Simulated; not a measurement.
# Nb3Sn (Pm-3n) as a reference phase

A reference phase for chemical potentials: Nb3Sn (Pm-3n).

Program: an electronic-structure code. Level of theory: plane-wave PAW DFT, PBEsol; relaxation of a reference phase for chemical potentials; PAW set soft_1. Results are calculated unless marked as measured.

## Step 1: Starting point

Symmetry: Pm-3n, No. 223, cubic system. The conventional cell has a = 5.325 Å, b = 5.325 Å, c = 5.325 Å, α = 90.00°, β = 90.00°, γ = 90.00°. Nb has 2 Nb at 2.66 Å and 4 Sn at 2.98 Å nearest. Nearest to Sn lie 12 Nb at 2.98 Å. Farther neighbours are not listed.

## Step 2: Reference phase

Lattice and positions are set free, within the symmetry that the program keeps.

pbesol/input.yaml reads:

```yaml
crystal:
  lattice:
    - [5.3245645, 0.0, 0.0]
    - [0.0, 5.3245645, 0.0]
    - [0.0, 0.0, 5.3245645]
  atoms:
    - { symbol: Nb, position: [0.25, 0.0, 0.5] }
    - { symbol: Nb, position: [0.75, 0.0, 0.5] }
    - { symbol: Nb, position: [0.0, 0.5, 0.25] }
    - { symbol: Nb, position: [0.0, 0.5, 0.75] }
    - { symbol: Nb, position: [0.5, 0.75, 0.0] }
    - { symbol: Nb, position: [0.5, 0.25, 0.0] }
    - { symbol: Sn, position: [0.0, 0.0, 0.0] }
    - { symbol: Sn, position: [0.5, 0.5, 0.5] }
basis:
  ecutwfc: 420
  xc_grid: 2
hamiltonian:
  xc: pbesol
  pseudopotentials: { kind: paw, paw: { folder: soft_1 }, xc_functional: pbe }
kpoints:
  mp_grid: { grid: [7, 7, 7] }
scf:
  occupations: { method: fermi_dirac, width: 0.05 }
  max_iter: 150
output:
  forces: true
  stress: true
relax:
  f_tol: 0.01
  max_steps: 60
  cell: {}
checkpoint:
  write: "../pbesol.run"
  compress: false
  write_wavefunctions: false
  write_every: 100000
```

The run is started by

```sh
$ dft run input.yaml --threads 4 --pin off --max-ram 6594MiB --backend cpu --events-out ev --progress --plain --runs-dir out
```

Numbers of over 12 decimals in the logs are rounded to 6 here.

Log:

```text
[... repeated set-up lines and file paths are left out, and long positions are rounded to six places ...]
Engine: dft, aarch64-unknown-linux-gnu
Pseudopotentials: kind: paw
Pseudopotential: Nb, paw, valence charge 13, recommended cutoff 420 eV (normal), soft_1/Nb.paw
Pseudopotential: Sn, paw, valence charge 14, recommended cutoff 420 eV (normal), soft_1/Sn.paw
Functional definition: PBEsol
  exchange = pbesol_x
  correlation = pbesol_c
Crystal: 8 atoms, lattice volume = 150.957 Å³
Basis set: ecut = 420 eV, 2945 PW (Γ), exchange–correlation on 72×72×72 points (8 copies of the dense FFT grid, shifted against one another)
Bands: 64, of which v1, the nominal top of the filled ones, is band 53 counted from 1 (52 counted from 0)
Symmetry: 48 space group operations
Space group: Pm-3n (ITA 223), of the structure as read, at distance tolerance 5.3e-5 Å
k-points: 20 of 343
Non-local potential: Nb, projectors of the file, l = 0: 3, l = 1: 2, l = 2: 2, l = 3: 1
Non-local potential: Sn, projectors of the file, l = 0: 2, l = 1: 2, l = 2: 2, l = 3: 1
PAW form: soft (Blöchl's): semilocal exchange-correlation on the pseudo side does not see the compensation charge
PAW frozen core: Nb, regenerated for the run's functional, and the local potential with it (the file was generated under x = pbe(κ = 0.804, μ = 0.219515), c = pbe(β = 0.066725))
PAW frozen core: Sn, regenerated for the run's functional, and the local potential with it (the file was generated under x = pbe(κ = 0.804, μ = 0.219515), c = pbe(β = 0.066725))
PAW one-centre angular grid: Nb, 590 points (default); XC on 64 Gauss nodes
PAW one-centre angular grid: Sn, 590 points (default); XC on 64 Gauss nodes
Initial density: superposition of atomic densities (chi_scale 0.1, normalization cell, long waves kept (reshape's long-wave potential 0.00 eV rms))
Initial wavefunctions: pseudopotential atomic-orbital guess
Functional: x = pbesol(κ = 0.804, μ = 0.123457), c = pbesol(β = 0.046)
SCF iter   1: F=—  HF=-38877.368360 eV  |F-HF|=—  |Δ(HF+E_count)|=         —  Δρ=6.90e-2  dr2=7.97e0  ethr=3.10e-3  ⟨swp⟩=6.0  Hψ=4927  notcnv=0  defer=5
preconditioner: auto → Kerker (q_TF=auto, 2.572 Å⁻¹)  [metal: Δε(μ)=0.019 eV  Ē_g=10.462 eV  σ=0.050 eV  W_gap=0.09  n_scr=32 (ndim 8)  ℏωp=23.0 eV  f_vac=0.000  D(μ)=13.03/eV (n_scr^D=170)]
SCF iter   2: F=—  HF=-38875.197131 eV  |F-HF|=—  |Δ(HF+E_count)|=    2.17e0  Δρ=4.05e-2  dr2=2.62e0  ethr=3.10e-3  ⟨swp⟩=2.1  Hψ=2238  notcnv=0  defer=62
SCF iter   3: F=—  HF=-38874.261614 eV  |F-HF|=—  |Δ(HF+E_count)|=   9.36e-1  Δρ=6.00e-3  dr2=6.80e-2  ethr=2.47e-3  ⟨swp⟩=3.1  Hψ=2382  notcnv=0  defer=62
SCF iter   4: F=—  HF=-38874.244901 eV  |F-HF|=—  |Δ(HF+E_count)|=   1.67e-2  Δρ=1.38e-3  dr2=4.14e-3  ethr=6.42e-5  ⟨swp⟩=2.0  Hψ=1952  notcnv=0  defer=62
SCF iter   5: F=—  HF=-38874.243135 eV  |F-HF|=—  |Δ(HF+E_count)|=   1.77e-3  Δρ=3.60e-4  dr2=3.85e-4  ethr=3.90e-6  ⟨swp⟩=2.2  Hψ=1971  notcnv=0  defer=55
SCF iter   6: F=—  HF=-38874.243016 eV  |F-HF|=—  |Δ(HF+E_count)|=   1.19e-4  Δρ=5.51e-5  dr2=4.81e-6  ethr=3.64e-7  ⟨swp⟩=2.0  Hψ=1815  notcnv=0  defer=55
SCF iter   7: F=—  HF=-38874.243176 eV  |F-HF|=—  |Δ(HF+E_count)|=   1.60e-4  Δρ=7.69e-6  dr2=5.09e-8  ethr=9.43e-11  ⟨swp⟩=3.9  Hψ=5541  notcnv=0
SCF iter   8: F=-38874.243176 eV  HF=-38874.243176 eV  |F-HF|=2.91e-11  |Δ(HF+E_count)|=  7.42e-10  Δρ=9.33e-7  dr2=7.15e-10  ethr=4.80e-11  ⟨swp⟩=1.9  Hψ=4029  notcnv=0
SCF 1 converged in 8 iterations: F = -38874.243176 eV  dr2 = 7.15e-10
  greatest PAW one-centre occupation: 0.997 electrons in one spin orbital (limit 2), on the Nb atom at site 1 (counted from 0), in its partial waves of l = 0
relax step   1: F+E_penalty+E_count = -38874.24317569 eV  Δ(F+E_penalty+E_count) = +0.000e0 eV  max|allowed force component| = 1.008e-17 eV/Å  Δτ_max = 0.0000 Å  P = -6.040 GPa  Ω = 150.957 Å³  (8 SCF iters, dr2 threshold 1.00e-7 eV, accepted)
[... the SCF cycles and remarks between the steps are left out from here to the last step ...]
relax step   2: F+E_penalty+E_count = -38873.20115447 eV  Δ(F+E_penalty+E_count) = +1.042e0 eV  max|allowed force component| = 2.255e-17 eV/Å  Δτ_max = 0.0000 Å  P = +25.750 GPa  Ω = 129.589 Å³  energy of the carried Pulay correction = +1.696e-3 eV  (6 SCF iters, dr2 threshold 8.00e-7 eV, rejected (line search))
relax step   3: F+E_penalty+E_count = -38874.34777805 eV  Δ(F+E_penalty+E_count) = -1.046e-1 eV  max|allowed force component| = 3.361e-17 eV/Å  Δτ_max = 0.0000 Å  P = -1.115 GPa  Ω = 146.373 Å³  energy of the carried Pulay correction = +3.432e-4 eV  (8 SCF iters, accepted)
relax step   4: F+E_penalty+E_count = -38874.35113435 eV  Δ(F+E_penalty+E_count) = -3.356e-3 eV  max|allowed force component| = 3.958e-17 eV/Å  Δτ_max = 0.0000 Å  P = +0.069 GPa  Ω = 145.374 Å³  energy of the carried Pulay correction = +4.193e-4 eV  (6 SCF iters, dr2 threshold 8.00e-7 eV, accepted)
relax step   5: F+E_penalty+E_count = -38874.35114239 eV  Δ(F+E_penalty+E_count) = -8.046e-6 eV  max|allowed force component| = 1.679e-17 eV/Å  Δτ_max = 0.0000 Å  P = +0.001 GPa  Ω = 145.430 Å³  energy of the carried Pulay correction = +4.150e-4 eV  (6 SCF iters, dr2 threshold 1.19e-8 eV, accepted)
Initial wavefunctions: pseudopotential atomic-orbital guess (no wavefunctions were taken with the density)
iter 1 solved again at ethr=1.13e-8 eV; its pass at ethr=3.10e-3 eV (dr2=1.20e-5 eV) is discarded
SCF iter   1: F=—  HF=-38874.350618 eV  |F-HF|=—  |Δ(HF+E_count)|=         —  Δρ=3.37e-5  dr2=2.18e-7  ethr=1.13e-8  ⟨swp⟩=4.1  Hψ=9076  notcnv=0
SCF iter   2: F=—  HF=-38874.350724 eV  |F-HF|=—  |Δ(HF+E_count)|=   1.07e-4  Δρ=1.77e-5  dr2=5.98e-8  ethr=2.05e-10  ⟨swp⟩=2.0  Hψ=1625  notcnv=0
SCF iter   3: F=—  HF=-38874.350724 eV  |F-HF|=—  |Δ(HF+E_count)|=   4.33e-8  Δρ=2.29e-6  dr2=1.48e-9  ethr=5.64e-11  ⟨swp⟩=2.7  Hψ=2380  notcnv=0
SCF iter   4: F=—  HF=-38874.350724 eV  |F-HF|=—  |Δ(HF+E_count)|=  7.71e-10  Δρ=2.95e-7  dr2=9.32e-11  ethr=1.40e-12  ⟨swp⟩=2.9  Hψ=2374  notcnv=0
iter 5 did not close the SCF: its close was put off for the readings that it lacked (scf_convergence_deferred on its scf_iter line)
SCF iter   5: F=-38874.350724 eV  HF=-38874.350724 eV  |F-HF|=0.00e0  |Δ(HF+E_count)|=  2.91e-11  Δρ=3.67e-8  dr2=2.53e-12  ethr=1.00e-12  ⟨swp⟩=1.0  Hψ=1280  notcnv=0
iter 6 did not close the SCF: its close was put off for the readings that it lacked (scf_convergence_deferred on its scf_iter line)
SCF iter   6: F=-38874.350724 eV  HF=-38874.350724 eV  |F-HF|=7.28e-12  |Δ(HF+E_count)|=  1.46e-11  Δρ=4.82e-9  dr2=2.02e-14  ethr=1.00e-12  ⟨swp⟩=1.0  Hψ=1280  notcnv=0
iter 7 did not close the SCF: its close was put off for the readings that it lacked (scf_convergence_deferred on its scf_iter line)
SCF iter   7: F=-38874.350724 eV  HF=-38874.350724 eV  |F-HF|=7.28e-12  |Δ(HF+E_count)|=  7.28e-12  Δρ=1.73e-9  dr2=1.04e-14  ethr=1.00e-12  ⟨swp⟩=1.0  Hψ=1280  notcnv=0
iter 8 did not close the SCF: its close was put off for the readings that it lacked (scf_convergence_deferred on its scf_iter line)
SCF iter   8: F=-38874.350724 eV  HF=-38874.350724 eV  |F-HF|=0.00e0  |Δ(HF+E_count)|=  7.28e-12  Δρ=4.82e-10  dr2=6.66e-16  ethr=1.00e-12  ⟨swp⟩=1.0  Hψ=1280  notcnv=0
SCF iter   9: F=-38874.350724 eV  HF=-38874.350724 eV  |F-HF|=0.00e0  |Δ(HF+E_count)|=    0.00e0  Δρ=1.83e-10  dr2=1.24e-16  ethr=1.00e-12  ⟨swp⟩=1.0  Hψ=2640  notcnv=0
SCF 6 converged in 9 iterations: F = -38874.350724 eV  dr2 = 1.24e-16
relax step   6: F+E_penalty+E_count = -38874.35072431 eV  Δ(F+E_penalty+E_count) = +4.181e-4 eV  max|allowed force component| = 1.592e-17 eV/Å  Δτ_max = 0.0000 Å  P = +0.001 GPa  Ω = 145.430 Å³  stress off target by 1.10e-3 GPa  SCF on the basis re-selected at this cell (its energy is not comparable with the rows above)  (9 SCF iters)
basis re-selected at this cell: Δ(F+E_penalty+E_count) = +4.181e-4 eV, ΔP = -0.000 GPa vs the last step (what re-selecting the basis moved, of the pressure what is left beyond the Pulay correction that the steps carried, after the strain that the cell walked [...]
SCF converged after 9 iterations
Free energy (F): -38874.350724 eV
Harris-Foulkes:  -38874.350724 eV  (|F-HF|=0.00e0)
Internal energy: -38874.234386 eV  (E = F + TS)
E sigma→0 (E₀):  -38874.292555 eV
Entropy (-TS):   -0.116338 eV (-14.542 meV/atom)
Fermi energy:    17.440695 eV
--- Per-component energies (eV) ---
  E_band       = -411.162060
  E_kinetic    = 2584.453050
  E_local      = -5365.545392  (includes V_loc(G=0)·N_el)
  E_nonlocal   = 876.225105
  E_hartree    = 2113.225957
  E_xc         = -1241.474110
  E_vxc        = -1367.395532  (∫ρ·V_xc dr)
  E_paw        = -26754.271185  (= ΣΔE_a)
  E_vpaw       = -1365.352052  (= ΣTr[D̂ρ^β])
  E_aug_tail   = 0.000848  (compensation charges beyond the density's cutoff)
  E_ewald      = -11088.550594
  E_core_change = 1.701936  (= ΣΔE_core)
  E_smearing   = -0.116338  (= −TS)
  E_closure    = -0.000000  (closes the sum)
  Σ components = -38874.350724   (vs F -38874.350724, Δ=0.00e0)
--- Forces (eV/Å), atoms counted from 1 ---
  atom   1  Nb    -0.00000000    -0.00000000     0.00000000
  atom   2  Nb     0.00000000     0.00000000    -0.00000000
  atom   3  Nb    -0.00000000     0.00000000     0.00000000
  atom   4  Nb     0.00000000    -0.00000000    -0.00000000
  atom   5  Nb     0.00000000    -0.00000000     0.00000000
  atom   6  Nb    -0.00000000     0.00000000    -0.00000000
  atom   7  Sn     0.00000000    -0.00000000     0.00000000
  atom   8  Sn     0.00000000    -0.00000000     0.00000000
  max |Σ_I F_I| component: 8.08e-18 eV/Å
--- Stress (GPa, compression-positive) ---
        0.001102      -0.000000       0.000000
       -0.000000       0.001102       0.000000
        0.000000       0.000000       0.001102
  P = ⅓ Tr σ = 0.0011 GPa (0.011 kbar)
--- Relaxed structure (5 steps of the walk, 4 accepted, 1 SCFs on fresh bases) ---
  F+E_penalty+E_count = -38874.35072431 eV   max|allowed force component| = 1.592e-17 eV/Å   (the final SCF, on the basis selected at the relaxed cell)
  cell:  # Å, volume = 145.4303 Å³
    - [5.258780, 0, 0]
    - [0, 5.258780, 0.0]
    - [0, 0.0, 5.258780]
  atoms:
    - { symbol: Nb, position: [0.250000, 0, 0.500000] }
    - { symbol: Nb, position: [0.750000, 0, 0.500000] }
    - { symbol: Nb, position: [0, 0.500000, 0.250000] }
    - { symbol: Nb, position: [0, 0.500000, 0.750000] }
    - { symbol: Nb, position: [0.500000, 0.750000, 0] }
    - { symbol: Nb, position: [0.500000, 0.250000, 0] }
    - { symbol: Sn, position: [0, 0, 0] }
    - { symbol: Sn, position: [0.500000, 0.500000, 0.500000] }
```

Elapsed: 19 s, on 4 threads of Arm Neoverse V1, shared host; peak memory 0.52 GiB.

Relaxation path:

```tsv
step	energy less that of the first step (eV)	largest force component (eV/Å)	pressure (GPa)	volume (Å³)
1	0.0000	0.0000	-6.04	150.96
2	1.0420	0.0000	25.75	129.59
3	-0.1046	0.0000	-1.11	146.37
4	-0.1080	0.0000	0.07	145.37
5	-0.1080	0.0000	0.00	145.43
6*	-0.1075	0.0000	0.00	145.43
```

Relaxation steps marked * repeat the geometry before them on a plane-wave basis chosen anew for their cell, so energy and pressure can jump there. Relaxation step 2 was tried and not accepted.

Forces are held to the 48 operations that the run works with; a distortion that breaks them can't arise in this run.

```tsv
conventional cell, symmetrised	before	after	change
a (Å)	5.325	5.259	-1.2 %
b (Å)	5.325	5.259	-1.2 %
c (Å)	5.325	5.259	-1.2 %
volume (Å³/atom)	18.87	18.18	-3.7 %
```

Final coordinates:

```xyz
8
Lattice="5.2588 0.0000 0.0000 0.0000 5.2588 0.0000 0.0000 0.0000 5.2588" Properties=species:S:1:pos:R:3 pbc="T T T"
Nb    1.3147    0.0000    2.6294
Nb    3.9441    0.0000    2.6294
Nb    0.0000    2.6294    1.3147
Nb    0.0000    2.6294    3.9441
Nb    2.6294    3.9441    0.0000
Nb    2.6294    1.3147    0.0000
Sn    0.0000    0.0000    0.0000
Sn    2.6294    2.6294    2.6294
```

This step gave:

```
energy per atom on the program's zero : -4859.2866 eV
```

The relaxation ends with a pressure of 0.00 GPa.

## Step 3: Results

```yaml
formation_energy_from_nb_bcc_and_sn_alpha_sn_diamond: -0.217 eV/atom
volume_per_atom_start_and_end: 18.87 and 18.18 Å³
cell_vectors_at_the_end_lengths: 5.259, 5.259, 5.259 Å
```

In words: The cell shrank by 3.7 % in volume. The energy per atom is on the program's own zero and has a meaning only in differences between runs alike.

[Logs are printed without paths, hosts, clocks, repeated set-up lines and the standing remarks that a program may print on its own settings, such as how far it seeks lower states.]

[Elemental Th, Pa, Ac and Ra were run at their measured lattice, without relaxation.]

[Hosts, paths, dates, database ids (printed as entryN), source tags and the programs' standing remarks are cut or masked in the printed files.]
